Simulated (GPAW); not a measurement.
## AlP: optical spectrum from first principles

Aim: the dielectric function of AlP, and the optical constants that follow from it. The cell comes from an older database entry, whose edges can differ from later determinations, mostly by under a per cent.

Main program and level: GPAW 26.7.0; DFT, PBE, plane-wave PAW (GPAW data sets), scalar-relativistic, RPA, optical limit.

The database entry behind the starting cell differs from later determinations by our own check (0.1 to 0.3 % short, probably kX units), so it need not match the best structure at ambient conditions.

**1. The structure**

It takes space group F-43m (No. 216, cubic). The conventional cell has a = 5.451 Å, b = 5.451 Å, c = 5.451 Å, α = 90.00°, β = 90.00°, γ = 90.00°. P has 4 Al at 2.36 Å nearest. Nearest to Al lie 4 P at 2.36 Å. Farther neighbours are not listed.

Coordinates:

```cif
data_structure
_symmetry_space_group_name_H-M 'F-43m'
_symmetry_Int_Tables_number 216
_cell_length_a 5.4510
_cell_length_b 5.4510
_cell_length_c 5.4510
_cell_angle_alpha 90.000
_cell_angle_beta 90.000
_cell_angle_gamma 90.000
_cell_volume 161.97
loop_
_atom_site_label
_atom_site_type_symbol
_atom_site_symmetry_multiplicity
_atom_site_Wyckoff_symbol
_atom_site_fract_x
_atom_site_fract_y
_atom_site_fract_z
_atom_site_occupancy
P1 P 4 c 0.25000 0.25000 0.25000 1
Al1 Al 4 a 0.00000 0.00000 0.00000 1
```

**2. Bands for the response**

At the fixed density, many empty bands are solved on the mesh of the response, since the spectrum sums over them.

This step: DFT, PBE, plane-wave PAW (GPAW data sets), scalar-relativistic, bands at fixed density (GPAW 26.7.0).

Contents of nscf.py:

```python
from ase.dft.bandgap import bandgap
from gpaw import GPAW, FermiDirac

calc = GPAW('gs.gpw').fixed_density(kpts={'size': (13, 13, 13), 'gamma': True}, nbands=34, convergence={'bands': 28},
                                    occupations=FermiDirac(0.001), txt='nscf.txt')
print('gap (eV)', bandgap(calc, output=None)[0])
print('direct gap (eV)', bandgap(calc, direct=True, output=None)[0])
print('top band over the Fermi level (eV)', min(calc.get_eigenvalues(kpt=k)[27] for k in range(len(calc.get_ibz_k_points()))) - calc.get_fermi_level())
calc.write('full.gpw', mode='all')
```

On the command line:

```
$ OMP_NUM_THREADS=1 python nscf.py
```

Numbers of over 12 decimals in the logs are rounded to 6 here.

Output:

```text
Diagonalizing LCAO Hamiltonian
Converting LCAO to pw mode
convergence criteria:
- Maximum integral of absolute [eigenst]ate change: 4e-08 eV^2 / valence electron
maximum number of iterations: 150

SCF iterations
|iter     |      energy | eigst |  dens |
|iter:   1||             | +3.66 |       |
|iter:   2||             | +1.95 |       |
|iter:   3||             | -0.01 |       |
|iter:   4||             | -1.33 |       |
|iter:   5||             | -2.76 |       |
|iter:   6||             | -3.84 |       |
|iter:   7||             | -5.11 |       |
|iter:   8||             | -6.26 |       |
|iter:   9||             | -7.03 |       |
|iter:  10||             | -7.62c|       |
SCF steps: 10
  __  _  _
 | _ |_)|_||  |
 |__||  | ||/\| - 26.7.0

Versions:
  Python: 3.12.14
  ASE:    3.29.0
  Numpy:  2.5.5
  Scipy:  1.18.1
  Libxc:  7.0.0

Input parameters:
  mode=PW(ecut=550.0),
  convergence={'bands': 28},
  gpts=array([21, 21, 21]),
  kpts=MonkhorstPack(size=(13, 13, 13), gamma=True),
  maxiter=150,
  nbands=34,
  occupations=Occupations(name='fermi-dirac', width=0.001, fixmagmom=False),
  parallel={},
  xc=XC(name='PBE')

--- standard output ---
gap (eV) 1.605242
direct gap (eV) 3.343339
top band over the Fermi level (eV) 29.688657
```

It took 68 s on 1 thread of Arm Neoverse V1, shared host; peak memory 0.21 GiB.

Read-outs, printed or worked out from the files:

| Item | Value |
| --- | --- |
| gap on the k-mesh | 1.605 eV |
| direct gap on the mesh | 3.343 eV |

**3. Dielectric function, RPA**

Transitions between filled and empty bands, summed over the zone, give the optical response, so mesh, band count and broadening shape it.

The induced potential is part of this response.

This step: DFT, PBE, plane-wave PAW (GPAW data sets), scalar-relativistic, RPA, optical limit (GPAW 26.7.0).

Contents of df.py:

```python
from gpaw.response.df import DielectricFunction

df = DielectricFunction('full.gpw', frequencies={'type': 'nonlinear', 'domega0': 0.03, 'omega2': 8},
                        ecut=70,
                        eta=0.12,
                        nbands=28,
                        txt='df.txt')
for direction in ['x']:
    df.get_dielectric_function(xc='RPA', direction=direction, filename=f'df_{direction}.csv')
```

On the command line:

```
$ OMP_NUM_THREADS=1 python df.py
```

Output:

```text
Using integrator: PointIntegrator
NonLinearFrequencyDescriptor(from 0.000 to 47.973 eV, 460 points)
Nonperiodic BCs:  [False False False]
Using integrator: PointIntegrator
NonLinearFrequencyDescriptor(from 0.000 to 47.973 eV, 460 points)
Nonperiodic BCs:  [False False False]

Calculating chi0 body with:
    Ground state adapter containing:
    Number of spins: 1
    Number of kpoints: 2197
    Number of irreducible kpoints: 84
    Number of completely occupied states: 4
    Number of partially occupied states: 4

    Linear response parametrization:
    q_c: [0.0, 0.0, 0.0]
    Number of frequency points: 460
    Planewave cutoff: 70.0
    Number of bands: 28
    Number of planewaves: 59
    Broadening (eta): 0.12

Integrating chi0 body.

Symmetries of q_c:
    Direct symmetries (Uq -> q): 24
    Indirect symmetries (TUq -> q): 24
In total 48 allowed symmetries.

84 groups of equivalent kpoints. 96.176604% reduction.

Integral kind: spectral function

Calculating chi0 optical extensions with:
    Ground state adapter containing:
    Number of spins: 1
    Number of kpoints: 2197
    Number of irreducible kpoints: 84
    Number of completely occupied states: 4
    Number of partially occupied states: 4

    Linear response parametrization:
    Number of frequency points: 460
    Planewave cutoff: 70.0
    Number of bands: 28
    Number of planewaves: 59
    Broadening (eta): 0.12
Integrating chi0 head and wings.

Symmetries of q_c:
    Direct symmetries (Uq -> q): 24
    Indirect symmetries (TUq -> q): 24
In total 48 allowed symmetries.

84 groups of equivalent kpoints. 96.176604% reduction.

Integral kind: spectral function wings
```

It took 7.7 s on 1 thread; peak memory 0.27 GiB.

Read-outs, printed or worked out from the files:

- electronic dielectric constant ε∞, mean over x, y and z (by symmetry where fewer were run): 7.463
- main peak of Im epsilon, first axis: 4.628 eV

Values under the direct gap are tails of Lorentzian lines. The Im ε, E ∥ x by photon energy; read off at these points:

photon energy (eV), Im ε, E ∥ x and a bar:
```
     0.00        0.0 
     0.50        0.0 
     1.00        0.1 
     1.50        0.1 
     2.00        0.2 
     2.50        0.3 
     3.00        0.7 #
     3.50        2.8 ####
     4.00       12.2 ################
     4.50       21.2 ###########################
     4.61       23.5 ##############################
     5.00       15.1 ###################
     5.50       12.1 ###############
     6.00        7.7 ##########
     6.50        6.9 #########
     7.00        5.1 ######
     7.50        4.5 ######
     8.00        2.9 ####
     8.50        3.1 ####
     9.00        2.6 ###
     9.50        2.0 ###
    10.00        1.7 ##
    10.50        1.4 ##
    11.00        1.5 ##
    11.50        0.8 #
    12.00        0.8 #
    12.50        0.6 #
    13.00        0.7 #
    13.50        0.4 #
```

Re ε, E ∥ x against photon energy:

| photon energy (eV) | Re ε, E ∥ x |
| --- | --- |
| 0.0 | 7.46 |
| 0.5 | 7.53 |
| 1.0 | 7.73 |
| 1.5 | 8.11 |
| 2.0 | 8.73 |
| 2.5 | 9.77 |
| 3.0 | 11.7 |
| 3.5 | 16.0 |
| 4.0 | 17.8 |
| 4.5 | 10.9 |
| 5.0 | -1.77 |
| 5.5 | -1.45 |
| 6.0 | -3.63 |
| 6.5 | -3.12 |
| 7.0 | -3.62 |
| 7.5 | -3.66 |
| 8.0 | -2.76 |
| 8.5 | -1.93 |
| 9.0 | -1.72 |
| 9.5 | -2.10 |
| 10.0 | -1.56 |
| 10.5 | -1.57 |
| 11.0 | -1.29 |
| 11.5 | -1.19 |
| 12.0 | -0.826 |
| 12.5 | -0.684 |
| 13.0 | -0.651 |
| 13.5 | -0.574 |

The reflectivity at normal incidence, E ∥ x has structure finer than the step of the table below, so its rows give means over 0.5 eV, whole bins alone (the curve runs from 0 to 14.0 eV). Peaks (eV: height): 4.70: 54.3, 5.77: 54.1, 6.93: 52.4, 7.61: 54.2, 9.62: 52.3, 11.40: 56.9, 13.60: 53.3.

The reflectivity at normal incidence, E ∥ x by photon energy; means over each step:

photon energy (eV), reflectivity at normal incidence, E ∥ x (%) and a bar from the least value:
```
      0.5       21.7 
      1.0       22.2 
      1.5       23.1 #
      2.0       24.5 ##
      2.5       26.6 ####
      3.0       30.1 ########
      3.5       36.3 #############
      4.0       42.9 ###################
      4.5       50.0 ##########################
      5.0       51.5 ###########################
      5.5       49.5 #########################
      6.0       50.2 ##########################
      6.5       48.7 ########################
      7.0       50.6 ##########################
      7.5       51.3 ###########################
      8.0       51.4 ###########################
      8.5       44.9 #####################
      9.0       44.6 #####################
      9.5       51.0 ##########################
     10.0       46.7 #######################
     10.5       48.3 ########################
     11.0       46.4 ######################
     11.5       54.9 ##############################
     12.0       46.3 ######################
     12.5       46.4 ######################
     13.0       44.5 #####################
     13.5       52.0 ###########################
```

Values under the direct gap are tails of Lorentzian lines. Table of loss function −Im 1/ε at q → 0, E ∥ x by energy loss; read off at these points:

energy loss (eV), loss function −Im 1/ε at q → 0, E ∥ x and a bar:
```
      0.0       0.00 
      0.5       0.00 
      1.0       0.00 
      1.5       0.00 
      2.0       0.00 
      2.5       0.00 
      3.0       0.00 
      3.5       0.01 
      4.0       0.03 #
      4.5       0.04 #
      5.0       0.07 ##
      5.5       0.08 ###
      6.0       0.11 ####
      6.5       0.12 ####
      7.0       0.13 #####
      7.5       0.13 #####
      8.0       0.18 ######
      8.5       0.23 ########
      9.0       0.27 ##########
      9.5       0.24 ########
     10.0       0.32 ###########
     10.5       0.32 ###########
     11.0       0.39 ##############
     11.5       0.38 ##############
     12.0       0.61 ######################
     12.5       0.73 ##########################
     13.0       0.77 ############################
     13.5       0.84 ##############################
```

Values under the direct gap are tails of Lorentzian lines. Table of Im ε, E ∥ x by photon energy; read off at these points:

| photon energy (eV) | without local fields | with local fields |
| --- | --- | --- |
| 0.00 | 0 | 0 |
| 0.50 | 0.0396 | 0.0317 |
| 1.00 | 0.0853 | 0.0681 |
| 1.50 | 0.146 | 0.116 |
| 2.00 | 0.240 | 0.190 |
| 2.50 | 0.414 | 0.326 |
| 3.00 | 0.851 | 0.668 |
| 3.50 | 3.51 | 2.77 |
| 4.00 | 16.4 | 12.2 |
| 4.50 | 29.0 | 21.2 |
| 4.56 | 30.0 | 22.6 |
| 4.61 | 29.9 | 23.5 |
| 5.00 | 17.9 | 15.1 |
| 5.50 | 15.3 | 12.1 |
| 6.00 | 8.89 | 7.74 |
| 6.50 | 7.43 | 6.90 |
| 7.00 | 5.14 | 5.07 |
| 7.50 | 4.11 | 4.52 |
| 8.00 | 2.69 | 2.85 |
| 8.50 | 2.98 | 3.06 |
| 9.00 | 2.38 | 2.56 |
| 9.50 | 1.48 | 1.96 |
| 10.00 | 1.36 | 1.69 |
| 10.50 | 0.952 | 1.37 |
| 11.00 | 0.948 | 1.45 |
| 11.50 | 0.532 | 0.771 |
| 12.00 | 0.610 | 0.821 |
| 12.50 | 0.471 | 0.603 |
| 13.00 | 0.447 | 0.687 |
| 13.50 | 0.272 | 0.429 |

From ε follow the optical constants at some laser and lamp lines:

| wavelength (nm) | n | k | R (%) | 1/α |
| --- | --- | --- | --- | --- |
| 1550 | 2.76 | 0.010 | 21.9 | 13 µm |
| 800 | 2.86 | 0.021 | 23.2 | 3.0 µm |
| 532 | 3.06 | 0.044 | 25.7 | 963 nm |
| 405 | 3.47 | 0.108 | 30.6 | 298 nm |
| 365 | 3.84 | 0.241 | 34.6 | 120 nm |
| 308 | 4.42 | 1.458 | 43.9 | 17 nm |
| 193 | 1.52 | 2.336 | 48.5 | 6.6 nm |

Below the direct gap, k and the depth come from the tails of the Lorentzian lines, not from transitions.

Rows near the edge hang on the gap, which this functional as a rule makes too small, and phonon-assisted absorption is left out.

**4. What came out**

```json
{
 "electronic dielectric constant ε∞, mean over x, y and z (by symmetry where fewer were run) (RPA)": "7.46",
 "main peak of Im epsilon, first axis": "4.63 eV"
}
```

At this level (PBE, RPA) AlP has ε∞ = 7.46 and n = 2.76 at 1550 nm, and Im ε peaks at 4.6 eV. On the mesh the gap is 1.61 eV and the least direct gap 3.34 eV, so on this mesh the band edges lie at different points. Local fields change the static value along x from 8.64 to 7.46 (-14 %). Excitons and phonon-assisted transitions are missing; PBE gaps are as a rule too small, which pulls the onset down and ε∞ up. The sum runs over mesh points, so small or evenly spaced maxima can still be ripples of the mesh.

[Machine, clock and banner lines and Python warnings are left out of the logs.]

[Logs are printed without paths, hosts, clocks, repeated set-up lines and the standing remarks that a program may print on its own settings, such as how far it seeks lower states.]

[Hosts, paths, dates, database ids (printed as entryN), source tags and the programs' standing remarks are cut or masked in the printed files.]
